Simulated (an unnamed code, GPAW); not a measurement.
**NaTaSe2 (model structure): convergence and level of theory in optics**

How far do the settings move the optical read-outs of NaTaSe2 (model structure)? The cell was made here by substitution or stacking, whether or not such a phase is known. It was built so: All S replaced by Se and V replaced by Ta in the R3m structure of NaVS2. The cell is first relaxed with the unnamed code.

Method: DFT, PBE, plane-wave PAW (GPAW data sets), scalar-relativistic, RPA, optical limit, in GPAW 26.7.0.

### Step 1. The structure

The structure is trigonal, space group R3m (No. 160). The conventional cell has a = 3.614 Å, b = 3.614 Å, c = 22.701 Å, α = 90.00°, β = 90.00°, γ = 120.00°. Nearest to Ta lie 6 Se at 2.45 to 2.58 Å. Nearest to Se lie 3 Ta at 2.58 Å and 3 Na at 3.03 Å. Nearest to Se lie 3 Ta at 2.45 Å and 3 Na at 3.31 Å. Na has 6 Se at 3.03 to 3.31 Å nearest. All S replaced by Se and V replaced by Ta in the R3m structure of NaVS2. Farther neighbours and most contacts between anions are not listed.

### Step 2. Relaxation

The structure was built or cut out here, so it is relaxed before any spectrum is computed.

This step: DFT, PBE, plane-wave PAW, default files, scalar-relativistic, relaxation (unnamed code).

Contents of input.yaml:

```yaml
crystal:
  lattice:
    - [1.8067767474, 1.0431430415, 7.5669351]
    - [-1.8067767474, 1.0431430415, 7.5669351]
    - [0.0, -2.086286083, 7.5669351]
  atoms:
    - { symbol: Ta, position: [0.0, 0.0, 0.0] }
    - { symbol: Se, position: [0.6, 0.6, 0.6] }
    - { symbol: Se, position: [0.39, 0.39, 0.39] }
    - { symbol: Na, position: [0.17, 0.17, 0.17] }
kpoints:
  mp_grid: { grid: [7, 7, 7] }
scf:
  occupations: { method: fermi_dirac, width: 0.05 }
hamiltonian:
  xc: pbe
output:
  forces: true
  stress: true
relax:
  f_tol: 0.02
  max_steps: 50
  cell: {}
```

Run with:

```console
dft run input.yaml --threads 1 --pin off --max-ram 4096MiB --backend cpu --events-out ev --progress --plain --runs-dir out
```

Numbers of over 12 decimals in the logs are rounded to 6 here.

Output:

```text
[...]
cell:  # Å, volume = 84.6005 Å³
    - [1.785363, 1.030780, 7.661771]
    - [-1.785363, 1.030780, 7.661771]
    - [0, -2.061560, 7.661771]
  atoms:
    - { symbol: Ta, position: [-0.0015117, -0.0015117, -0.0015117] }
    - { symbol: Se, position: [0.593135, 0.593135, 0.593135] }
    - { symbol: Se, position: [0.403715, 0.403715, 0.403715] }
    - { symbol: Na, position: [0.164662, 0.164662, 0.164662] }
[key lines of the parts left out:]
SCF converged after 7 iterations
Free energy (F): -22359.970156 eV
Fermi energy:    11.159992 eV
P = ⅓ Tr σ = -0.0138 GPa (-0.138 kbar)
```

Run time: 61 s. Hardware: 1 thread of Arm Neoverse V2, shared host; peak memory 0.39 GiB.

The steps of the relaxation:

```
step  energy less that of the first step (eV)  largest force component (eV/Å)  pressure (GPa)  volume (Å³)
   1                                   0.0000                          4.3976           11.38        85.57
   2                                  -0.7899                          0.6586           -0.96        88.88
   3                                  -0.8290                          0.3256           -1.16        87.60
   4                                  -0.8615                          0.1453           -0.03        84.04
   5                                  -0.8644                          0.0227            0.00        84.65
   6                                  -0.8645                          0.0022           -0.01        84.60
  7*                                  -0.8644                          0.0022           -0.01        84.60
```

Relaxation steps marked * repeat the geometry before them on a plane-wave basis chosen anew for their cell, so energy and pressure can jump there.

The run keeps the 6 symmetry operations that it works with, so distortions that break them were not tested.

```
conventional cell, symmetrised  before   after  change
                         a (Å)   3.614   3.571  -1.2 %
                         b (Å)   3.614   3.571  -1.2 %
                         c (Å)  22.701  22.985  +1.3 %
              volume (Å³/atom)   21.39   21.15  -1.1 %
```

The atoms that moved most (Å, as changes of fractional coordinates times the final cell):

| atom | dx | dy | dz | length |
| --- | --- | --- | --- | --- |
| Se3 | 0.000 | 0.000 | 0.315 | 0.315 |
| Se2 | 0.000 | 0.000 | -0.158 | 0.158 |
| Na4 | 0.000 | 0.000 | -0.123 | 0.123 |
| Ta1 | 0.000 | 0.000 | -0.035 | 0.035 |

Final coordinates:

```cif
data_structure
_symmetry_space_group_name_H-M 'P 1'
_symmetry_Int_Tables_number 1
_cell_length_a 7.9343
_cell_length_b 7.9343
_cell_length_c 7.9343
_cell_angle_alpha 26.008
_cell_angle_beta 26.008
_cell_angle_gamma 26.008
_cell_volume 84.60
loop_
_atom_site_label
_atom_site_type_symbol
_atom_site_fract_x
_atom_site_fract_y
_atom_site_fract_z
_atom_site_occupancy
Ta1 Ta 0.99849 0.99849 0.99849 1
Se2 Se 0.59313 0.59313 0.59313 1
Se3 Se 0.40371 0.40371 0.40371 1
Na4 Na 0.16466 0.16466 0.16466 1
```

The relaxation ends with a largest force component of 0.0022 eV/Å and a pressure of -0.01 GPa.

### Step 3. Ground state

First the ground state: is it a metal or has it a gap?

This step: DFT, PBE, plane-wave PAW (GPAW data sets), scalar-relativistic, ground state (GPAW 26.7.0).

Contents of gs.py:

```python
from ase import Atoms
from ase.dft.bandgap import bandgap
from gpaw import GPAW, PW, FermiDirac

atoms = Atoms(['Ta', 'Se', 'Se', 'Na'],
              cell=[[1.785363421683, 1.030780052110, 7.661770996900],
                    [-1.785363421683, 1.030780052110, 7.661770996900],
                    [0.000000000000, -2.061560104220, 7.661770996900]],
              scaled_positions=[[0.998488295600, 0.998488295600, 0.998488295600],
                                [0.593134509500, 0.593134509500, 0.593134509500],
                                [0.403714880800, 0.403714880800, 0.403714880800],
                                [0.164662314200, 0.164662314200, 0.164662314200]],
              pbc=[True, True, True])
atoms.calc = GPAW(mode=PW(500), xc='PBE', kpts={'size': (7, 7, 7), 'gamma': True},
                  occupations=FermiDirac(0.05), maxiter=150, txt='gs.txt')
print('energy (eV)', atoms.get_potential_energy())
print('Fermi level (eV)', atoms.calc.get_fermi_level())
print('valence electrons', atoms.calc.get_number_of_electrons())
print('gap (eV)', bandgap(atoms.calc, output=None)[0])
print('direct gap (eV)', bandgap(atoms.calc, direct=True, output=None)[0])
atoms.calc.write('gs.gpw')
```

Run with:

```console
OMP_NUM_THREADS=1 python gs.py
```

Output:

```text
__  _  _
 | _ |_)|_||  |
 |__||  | ||/\| - 26.7.0

Versions:
  Python: 3.12.14
  ASE:    3.29.0
  Numpy:  2.5.5
  Scipy:  1.18.1
  Libxc:  7.0.0

Input parameters:
  mode=PW(ecut=500.0),
  kpts=MonkhorstPack(size=(7, 7, 7), gamma=True),
  maxiter=150,
  occupations=Occupations(name='fermi-dirac', width=0.05, fixmagmom=False),
  xc=XC(name='PBE')

Diagonalizing LCAO Hamiltonian
Converting LCAO to pw mode

       Ta

[...]
| band index |      eig [eV] | occ [0-2] |
|          0 |       -61.370 |     2.000 |
|        ... |               |           |
|         10 |         3.936 |     2.000 |
|         11 |         3.936 |     2.000 |
[...]
|         22 |        13.604 |     0.000 |
|         23 |        16.016 |     0.000 |

No gap
No difference between direct/indirect transitions

--- standard output ---
energy (eV) -21.326554
Fermi level (eV) 7.498908
valence electrons 32.0
gap (eV) 0.0
direct gap (eV) 0.0
[key lines of the parts left out:]
Converged in 10 steps
Free energy:     -21.331127
dipole moment: (0.000000, -0.000000, 70.840964)  # |e|*Ang
```

Numbers from this step:

| Quantity | Value |
| --- | --- |
| energy | -21.33 eV |
| Fermi energy | 7.499 eV |
| electrons | 32 |

There are states at the Fermi level within the smearing, so the occupations stay smeared and the carriers get a Drude term.

### Step 4. Bands for the response

The response needs many more empty bands than the density does.

This step: DFT, PBE, plane-wave PAW (GPAW data sets), scalar-relativistic, bands at fixed density (GPAW 26.7.0).

Contents of nscf.py:

```python
from ase.dft.bandgap import bandgap
from gpaw import GPAW, FermiDirac

calc = GPAW('gs.gpw').fixed_density(kpts={'size': (10, 10, 10), 'gamma': True}, nbands=63, convergence={'bands': 57},
                                    occupations=FermiDirac(0.05), txt='nscf.txt')
print('gap (eV)', bandgap(calc, output=None)[0])
print('direct gap (eV)', bandgap(calc, direct=True, output=None)[0])
print('top band over the Fermi level (eV)', min(calc.get_eigenvalues(kpt=k)[56] for k in range(len(calc.get_ibz_k_points()))) - calc.get_fermi_level())
calc.write('full.gpw', mode='all')
```

Run with:

```console
OMP_NUM_THREADS=1 python nscf.py
```

Output:

```text
Diagonalizing LCAO Hamiltonian
Converting LCAO to pw mode
convergence criteria:
- Maximum integral of absolute [eigenst]ate change: 4e-08 eV^2 / valence electron
maximum number of iterations: 150

SCF iterations
|iter     |      energy | eigst |  dens |
|iter:   1||             | +3.48 |       |
|iter:   2||             | +2.25 |       |
|iter:   3||             | +1.09 |       |
[...]
|iter:  11||             | -6.52 |       |
|iter:  12||             | -7.10 |       |
|iter:  13||             | -7.51c|       |
SCF steps: 13
  __  _  _
 | _ |_)|_||  |
 |__||  | ||/\| - 26.7.0

Versions:
  Python: 3.12.14
  ASE:    3.29.0
  Numpy:  2.5.5
  Scipy:  1.18.1
  Libxc:  7.0.0

Input parameters:
  mode=PW(ecut=500.0),
  convergence={'bands': 57},
  gpts=array([42, 42, 42]),
  kpts=MonkhorstPack(size=(10, 10, 10), gamma=True),
  maxiter=150,
  nbands=63,
  occupations=Occupations(name='fermi-dirac', width=0.05, fixmagmom=False),
  parallel={},
  xc=XC(name='PBE')

--- standard output ---
gap (eV) 0.0
direct gap (eV) 0.0
top band over the Fermi level (eV) 26.929531
```

### Step 5. Dielectric function, RPA

Transitions between filled and empty bands, summed over the zone, give the optical response, so mesh, band count and broadening shape it.

The induced potential is part of this response.

This step: DFT, PBE, plane-wave PAW (GPAW data sets), scalar-relativistic, RPA, optical limit (GPAW 26.7.0).

Contents of df.py:

```python
from gpaw.response.df import DielectricFunction

df = DielectricFunction('full.gpw', frequencies={'type': 'nonlinear', 'domega0': 0.03, 'omega2': 8},
                        ecut=60,
                        eta=0.1,
                        nbands=57,
                        rate=0.1,
                        txt='df.txt')
for direction in ['x', 'z']:
    df.get_dielectric_function(xc='RPA', direction=direction, filename=f'df_{direction}.csv')
```

Run with:

```console
OMP_NUM_THREADS=1 python df.py
```

Output:

```text
Using integrator: PointIntegrator
NonLinearFrequencyDescriptor(from 0.000 to 99.342 eV, 540 points)
Nonperiodic BCs:  [False False False]
Using integrator: PointIntegrator
NonLinearFrequencyDescriptor(from 0.000 to 99.342 eV, 540 points)
Nonperiodic BCs:  [False False False]
Using integrator: PointIntegrator

Calculating chi0 body with:
    Ground state adapter containing:
    Number of spins: 1
    Number of kpoints: 1000
    Number of irreducible kpoints: 116
    Number of completely occupied states: 15
    Number of partially occupied states: 18

[...]
Integral kind: spectral function wings

Calculating drude chi0 with:
    Number of frequency points:540
    Plasma frequency decay rate: 0.1 eV

    Ground state adapter containing:
    Number of spins: 1
    Number of kpoints: 1000
    Number of irreducible kpoints: 116
    Number of completely occupied states: 15
    Number of partially occupied states: 18

Symmetries of q_c:
    Direct symmetries (Uq -> q): 6
    Indirect symmetries (TUq -> q): 6
In total 12 allowed symmetries.

116 groups of equivalent kpoints. 88.4% reduction.

Integral kind: intraband
Plasma frequency:
[[2.49+0.j 0.  +0.j 0.  -0.j]
 [0.  +0.j 2.49+0.j 0.  -0.j]
 [0.  -0.j 0.  -0.j 1.63-0.j]]
```

Read-outs, printed or worked out from the files:

```
centre of weight of the strongest loss peak in the window : 18.49 eV
```

The Im ε has structure finer than the step of the table below, so its rows give means over 1 eV, whole bins alone (the curve runs from 0.305 to 21.9 eV). Peaks (eV: height): E ∥ x 1.6: 7.14, 5.0: 7.63, 5.9: 8.16, 6.3: 7.86.

Sum at mesh points, not converged in k. Table of Im ε by photon energy; means over each step:

```
photon energy (eV)  E ∥ x  E ∥ z
                 1   17.8   9.90
                 2   4.80   3.18
                 3   3.97   2.75
                 4   4.90   2.72
                 5   6.62   2.94
                 6   7.36   3.04
                 7   5.72   4.76
                 8   3.89   4.88
                 9   3.39   4.51
                10   2.44   3.40
                11   1.98   2.14
                12   1.62   1.77
                13   1.30   1.32
                14   1.00   1.31
                15  0.907   1.23
                16  0.731   1.14
                17  0.513   1.03
                18  0.456  0.925
                19  0.351  0.750
                20  0.319  0.597
                21  0.269  0.541
```

### Step 6. ALDA kernel

ALDA on top of RPA lets exchange and correlation respond too.

This step: DFT, PBE, plane-wave PAW (GPAW data sets), scalar-relativistic, linear-response TDDFT with the ALDA kernel, optical limit (GPAW 26.7.0).

Changes to df.py since step 5:

```diff
@@ -9,2 +9,2 @@
 for direction in ['x', 'z']:
-    df.get_dielectric_function(xc='RPA', direction=direction, filename=f'df_{direction}.csv')
+    df.get_dielectric_function(xc='ALDA', direction=direction, filename=f'df_{direction}.csv')
```

Run with:

```console
OMP_NUM_THREADS=1 python df.py
```

Output:

```text
Using integrator: PointIntegrator
NonLinearFrequencyDescriptor(from 0.000 to 99.342 eV, 540 points)
Nonperiodic BCs:  [False False False]
Using integrator: PointIntegrator
NonLinearFrequencyDescriptor(from 0.000 to 99.342 eV, 540 points)
Nonperiodic BCs:  [False False False]
Using integrator: PointIntegrator

Calculating chi0 body with:
    Ground state adapter containing:
    Number of spins: 1
    Number of kpoints: 1000
    Number of irreducible kpoints: 116
    Number of completely occupied states: 15
    Number of partially occupied states: 18

[...]
Integral kind: spectral function wings

Calculating drude chi0 with:
    Number of frequency points:540
    Plasma frequency decay rate: 0.1 eV

    Ground state adapter containing:
    Number of spins: 1
    Number of kpoints: 1000
    Number of irreducible kpoints: 116
    Number of completely occupied states: 15
    Number of partially occupied states: 18

Symmetries of q_c:
    Direct symmetries (Uq -> q): 6
    Indirect symmetries (TUq -> q): 6
In total 12 allowed symmetries.

116 groups of equivalent kpoints. 88.4% reduction.

Integral kind: intraband
Plasma frequency:
[[2.49+0.j 0.  +0.j 0.  -0.j]
 [0.  +0.j 2.49+0.j 0.  -0.j]
 [0.  -0.j 0.  -0.j 1.63-0.j]]
```

Numbers from this step:

```
centre of weight of the strongest loss peak in the window : 18.55 eV
```

The Im ε, E ∥ x has structure finer than the step of the table below, so its rows give means over 1 eV, whole bins alone (the curve runs from 0.305 to 21.9 eV). Peaks (eV: height): base run 1.6: 7.14, 5.0: 7.63, 5.9: 8.16, 6.3: 7.86; ALDA kernel 1.6: 7.25, 4.9: 8.51, 5.8: 8.75, 6.3: 8.23.

The runs together, line E ∥ x. Im ε, E ∥ x against photon energy; means over each step:

```csv
photon energy (eV),base run,ALDA kernel
1,17.8,17.9
2,4.80,4.91
3,3.97,4.16
4,4.90,5.28
5,6.62,7.32
6,7.36,7.81
7,5.72,5.70
8,3.89,3.84
9,3.39,3.45
10,2.44,2.47
11,1.98,2.04
12,1.62,1.63
13,1.30,1.29
14,1.00,0.989
15,0.907,0.891
16,0.731,0.707
17,0.513,0.509
18,0.456,0.439
19,0.351,0.337
20,0.319,0.304
21,0.269,0.255
```

The centre of weight of the strongest loss peak goes from 18.5 to 18.6 eV.

### Step 7. What came out

```
centre of weight of the strongest loss peak in the window, first axis : 18.5 eV
```

What this shows: The centre of weight of the loss peak changes by under 1 % in “ALDA kernel”. The carriers' damping of 0.1 eV is typed, not computed; it shapes the response at the lowest energies. The run has no spin polarisation; magnetic order or correlation, untested here, could change the spectrum. Spin-orbit coupling is left out although heavy atoms are present. In this version of GPAW the matrix elements of the optical limit are incomplete, which can lower ε − 1 by up to a tenth where first-row anions or d states rule, and shift it by more in d metals. GPAW's carrier term has the form −ωp²/(ω + i·rate)², which damps like twice the rate and fails at low energy, so the curves leave the lowest energies out. In the base run the sum runs over mesh points 0.21 Å⁻¹ apart with no interpolation, so peaks are partly noise of the mesh, and the Drude plasma energy, a sum over the Fermi surface, isn't converged.

[Machine, clock and banner lines and Python warnings are left out of the logs.]

[Logs are printed without paths, hosts, clocks, repeated set-up lines and the standing remarks that a program may print on its own settings, such as how far it seeks lower states.]

[Hosts, paths, dates, database ids (printed as entryN), source tags and the programs' standing remarks are cut or masked in the printed files.]
